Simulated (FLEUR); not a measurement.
**Energy mapping worked by hand: EuS**

Aim: get Heisenberg couplings of EuS from the energies of collinear orders, with pencil and paper, and test them on an order left out of the fit.

Method: LDA (VWN) with U = 4.02 eV, J = 0.7 eV on Eu f; all-electron FLAPW, Dirac cores, scalar-relativistic bands, in FLEUR MaX-R8.1.

The experiments to compare with:

“Interlayer coupling in EuS/SrS, EuS/PbSe and EuS/PbTe magnetic semiconductor superlatices” (2008, arxiv:0809.2529) quotes from earlier work for EuS, rocksalt (bulk EuS, quoted from earlier work): ordering temperature (Curie temperature, unpressurised) 16.6 K [Literature value quoted from a cited high-pressure neutron diffraction study.].

The database entry behind the starting cell differs from later determinations by our own check (0.1 to 0.3 % short, probably kX units), so it need not match the best structure at ambient conditions.

### 1. Starting point

Symmetry: Fm-3m, No. 225, cubic system. The conventional cell has a = 5.957 Å, b = 5.957 Å, c = 5.957 Å, α = 90.00°, β = 90.00°, γ = 90.00°. Eu has 6 S at 2.98 Å nearest. Nearest to S lie 6 Eu at 2.98 Å. Farther neighbours and most contacts between anions are not listed.

### 2. The parallel order

All energies count from this run. A Hubbard U acts on the open shell, since semilocal functionals spread its electrons too much.

The file n_mmp_mat seeds the f occupations with whole cubic orbitals by Hund's first rule, so that the U acts from the first pass. inpgen writes inp.xml from crystal.txt; cutoffs, mixing, functional, smearing and local orbitals are then set in the file. The k list default-1 (kpts.xml, not shown) is a Γ-centred 6×6×6 mesh; where the ranks do not divide the number of points, some are split in two of half the weight.

Input file inp.xml:

```
<?xml version="1.0" encoding="UTF-8" standalone="no"?>
<fleurInput fleurInputVersion="0.39">
   <comment>
      EuS
   </comment>
   <calculationSetup>
      <cutoffs Kmax="3.6" Gmax="10.8" GmaxXC="10.8" numbands="0"/>
      <scfLoop itmax="130" minDistance="0.0001" maxIterBroyd="15" imix="Anderson" alpha="0.05" precondParam="0.0" spinf="2.0" sdNocoIR="T"/>
      <coreElectrons ctail="T" frcor="F" kcrel="0" coretail_lmax="0"/>
      <xcFunctional name="vwn" relativisticCorrections="F"/>
      <magnetism jspins="2"/>
      <soc l_soc="F" theta="0.0" phi="0.0" spav="F"/>
      <expertModes spex="0" secvar="F"/>
      <geometryOptimization l_f="F" forcealpha="1.0" forcemix="BFGS" epsdisp="0.00001" epsforce="0.00001"/>
      <ldaU l_linMix="F" mixParam="0.05" spinf="1.0"/>
   </calculationSetup>
   <cell>
      <bzIntegration valenceElectrons="23.0" mode="hist" fermiSmearingEnergy="0.00110248">
         <kPointListSelection listName="default-1"/>
         <xi:include xmlns:xi="http://www.w3.org/2001/XInclude" href="kpts.xml"> </xi:include>
      </bzIntegration>
      <xi:include xmlns:xi="http://www.w3.org/2001/XInclude" href="sym.xml"> </xi:include>
      <bulkLattice scale="1.0">
         <bravaisMatrix>
            <row-1>    0.0000000000000000     5.6285492621210995     5.6285492621210995</row-1>
            <row-2>    5.6285492621210995     0.0000000000000000     5.6285492621210995</row-2>
            <row-3>    5.6285492621210995     5.6285492621210995     0.0000000000000000</row-3>
         </bravaisMatrix>
      </bulkLattice>
   </cell>
   <atomSpecies>
      <species name="Europium (7.000" element="Eu" atomicNumber="63">
         <mtSphere radius="2.8" gridPoints="925" logIncrement="0.014"/>
         <atomicCutoffs lmax="10" lnonsphr="8"/>
         <electronConfig flipSpins="F">
            <coreConfig>(1s1/2) (2s1/2) (2p1/2) (2p3/2) (3s1/2) (3p1/2) (3p3/2) (4s1/2) (3d3/2) (3d5/2) (4p1/2) (4p3/2) (4d3/2) (4d5/2)</coreConfig>
            <valenceConfig>(5s1/2) (5p1/2) (5p3/2) (6s1/2) (4f5/2) (4f7/2)</valenceConfig>
            <stateOccupation state="(4f5/2)" spinUp="3.0" spinDown="0.0"/>
            <stateOccupation state="(4f7/2)" spinUp="4.0" spinDown="0.0"/>
         </electronConfig>
         <energyParameters s="6" p="6" d="5" f="4"/>
         <ldaU l="3" U="4.02" J="0.7" l_amf="F"/>
         <lo type="SCLO" l="0" n="5" eDeriv="0"/>
         <lo type="SCLO" l="1" n="5" eDeriv="0"/>
      </species>
      <species name="Sulfur (S)" element="S" atomicNumber="16">
         <mtSphere radius="2.17" gridPoints="717" logIncrement="0.016"/>
         <atomicCutoffs lmax="8" lnonsphr="6"/>
         <electronConfig flipSpins="F">
            <coreConfig>(1s1/2) (2s1/2) (2p1/2) (2p3/2)</coreConfig>
            <valenceConfig>(3s1/2) (3p1/2) (3p3/2)</valenceConfig>
            <stateOccupation state="(3p1/2)" spinUp="0.666667" spinDown="0.666667"/>
            <stateOccupation state="(3p3/2)" spinUp="1.333333" spinDown="1.333333"/>
         </electronConfig>
         <energyParameters s="3" p="3" d="3" f="4"/>
      </species>
   </atomSpecies>
   <atomGroups>
      <atomGroup species="Europium (7.000">
         <relPos label="                   1">.0000000000 .0000000000 .0000000000</relPos>
         <force calculate="T" relaxXYZ="TTT"/>
      </atomGroup>
      <atomGroup species="Sulfur (S)">
         <relPos label="                   2">1.000/2.000 1.000/2.000 1.000/2.000</relPos>
         <force calculate="T" relaxXYZ="TTT"/>
      </atomGroup>
   </atomGroups>
   <output dos="F" band="F" slice="F">
      <bandDOS minEnergy="-.5*Htr" maxEnergy="0.5*Htr" sigma="0.015" storeEVData="T"/>
      <plotting iplot="0" polar="F">
         <plot TwoD="T" vec1="  1.0  0.0  0.0" vec2="  0.0  1.0  0.0" vec3="  0.0  0.0  1.0" zero="  0.0  0.0  0.0" file="plot"/>
      </plotting>
      <moessbauerParams electricFieldGradient="F" isomerShift="F" coreHyperfine="F" valenceHyperfine="F"/>
   </output>
</fleurInput>
```

Input file crystal.txt:

```
EuS
&input film=F cartesian=F /
0.00000000000  2.97850000000  2.97850000000
2.97850000000  0.00000000000  2.97850000000
2.97850000000  2.97850000000  0.00000000000
1.8897261246
1.0 1.0 1.0

2
63 0.00000000000  0.00000000000  0.00000000000 : 7.000
16 0.50000000000  0.50000000000  0.50000000000

&kpt div1=6 div2=6 div3=6 gamma=T /
```

Started as:

```
$ OMP_NUM_THREADS=1 inpgen -f crystal.txt > inpgen.log  # inp.xml is then edited as shown
$ OMP_NUM_THREADS=1 mpirun -n 4 fleur_MPI > fleur.log
```

The log of the run:

```text
Welcome to FLEUR        (www.flapw.de)
      MaX-Release 8.1          (www.max-centre.eu)

 ========== k-point set info ==========
 Selected k-point list: default-1
 k-point list type: mesh
 6 x 6 x 6
 Number of k points: 16

 [... set-up left out ...]
 Iteration:     1   Distance:       8.47539519 me/bohr^3
 Iteration:     2   Distance:       6.59082077 me/bohr^3
 Iteration:     3   Distance:       3.85165646 me/bohr^3
 Iteration:     4   Distance:       3.20662421 me/bohr^3
 Iteration:     5   Distance:       2.00007663 me/bohr^3
[...]
[... left out ...]
            <freeEnergy value="-11243.2861843820"/>
            <extrapolationTo0K value="-11243.2861746657"/>
         </totalEnergy>
         [... left out ...]
         <ldaUDensityMatrixConvergence>
            <distance spin="1" distance="0.000007"/>
            <distance spin="2" distance="0.000000"/>
         </ldaUDensityMatrixConvergence>
         <densityConvergence units="me/bohr^3">
            <chargeDensity spin="1" distance="0.0000816109"/>
            <chargeDensity spin="2" distance="0.0000405893"/>
            <overallChargeDensity distance="0.0000980441"/>
            <spinDensity distance="0.0000836840"/>
         </densityConvergence>
      </iteration>
```

Run time: 9.1 s. Hardware: 4 MPI ranks of Intel Xeon Platinum 8559C (Emerald Rapids), shared host; peak memory 0.25 GiB; 35 s of CPU time.

Spin moment in the muffin-tin sphere by atom:

```csv
atom,spin moment in the muffin-tin sphere (μB)
Eu1,6.90
S2,-0.06
```

Read from the output:

```yaml
free_energy: -305945.4030 eV
program_s_band_gap_on_this_mesh_in_a_metal_only_a_level_spacing: 0.1536 eV
magnetization: 7 μB
final_state: ferromagnetic, with opposed induced moments
```

After 17 cycles the largest moment stands at 6.90 μB.

### 3. The orders used for the fit

The other orders were run with the same settings, on meshes that hold the same points. Free energies are divided by the number of Eu atoms; q is in fractions of the reciprocal vectors of the first run's cell.

```csv
order,atoms,mesh,free energy (eV),eV per Eu,largest moment (μB)
F +,2,6×6×6,-305945.4030,-305945.4030,6.90
"AF q=(0,1/2,1/2) +-",4,6×3×6,-611890.7772,-305945.3886,6.89
```

### 4. Counting neighbours

With E = −Σ J e_i·e_j over ordered pairs of unit vectors, turning a neighbour from parallel to opposed costs 2J a Eu atom. So an order lies 2 Σ n J over the parallel one, n being the opposed neighbours in each shell.

```csv
shell,distance (Å),neighbours,"opposed in AF q=(0,1/2,1/2) +-","opposed in AF q=(0,0,1/2) +-"
J1,4.21,12,8,6
J2,5.96,6,0,6
```

Only J1 is kept.

### 5. Solving

```
2 × 8 × J1 = +14.5 meV    (AF q=(0,1/2,1/2) +-)
J1 = +0.91 meV
```

### 6. The test

The couplings now give the orders that were left out:

```
2 × 6 × (+0.91) = +10.9 meV    (AF q=(0,0,1/2) +-)
```

The runs themselves:

```csv
order,atoms,mesh,free energy (eV),eV per Eu,largest moment (μB),over the parallel order (meV),foretold (meV)
"AF q=(0,0,1/2) +-",4,6×6×3,-611890.7821,-305945.3910,6.90,+12.0,+10.9
```

### 7. Mean-field temperature

```
gain of F + over disorder = (12 − 2 × 0) × (+0.91) = 10.9 meV
T = 2 × 10.9 / (3 × 0.08617) = 84 K
```

### 8. Summary of results

```yaml
effective_coupling_of_the_reversed_pairs_counted_on_j1_eu_eu_at_4p21_a: 0.91 meV
largest_miss_on_the_orders_left_out: 1.1 meV
mean_field_ordering_temperature: 84 K
```

What this shows: The model misses the order left out by 1.1 meV, 7.4 % of the largest distance from the parallel order, so it holds on this test. The largest moments of the orders differ by 0.14 % of the greatest. One difference fixes one number: it sums all reversed shells and need not be the coupling of the nearest one, even in sign. Mean field overstates the temperature of the model, and classical spins understate it for small quantum spins, by up to the factor (S+1)/S. The f shell is half filled, so the spin-only picture is fair.

Computed beside measured:

```
                             quantity  measured  LDA (VWN) with U = 4.02 eV, J = 0.7 eV on Eu f
ordering temperature (mean field) (K)      16.6                                 84.5 (+408.9 %)
```

Measured values from arxiv:0809.2529 (2008).

How well it matches: The ordering temperature is off by +408.9 %: a clear miss. No cell relaxation is part of this session.

[Logs and program files are shortened in this print: banners, set-up blocks, solver, clock and traceback lines can be left out without a mark of their own.]

[Logs are printed without paths, hosts, clocks, repeated set-up lines and the standing remarks that a program may print on its own settings, such as how far it seeks lower states.]

[Hosts, paths, dates, database ids (printed as entryN), source tags and the programs' standing remarks are cut or masked in the printed files.]

[Where a cell is said to come from a database of computed structures, the database is the Materials Project.]
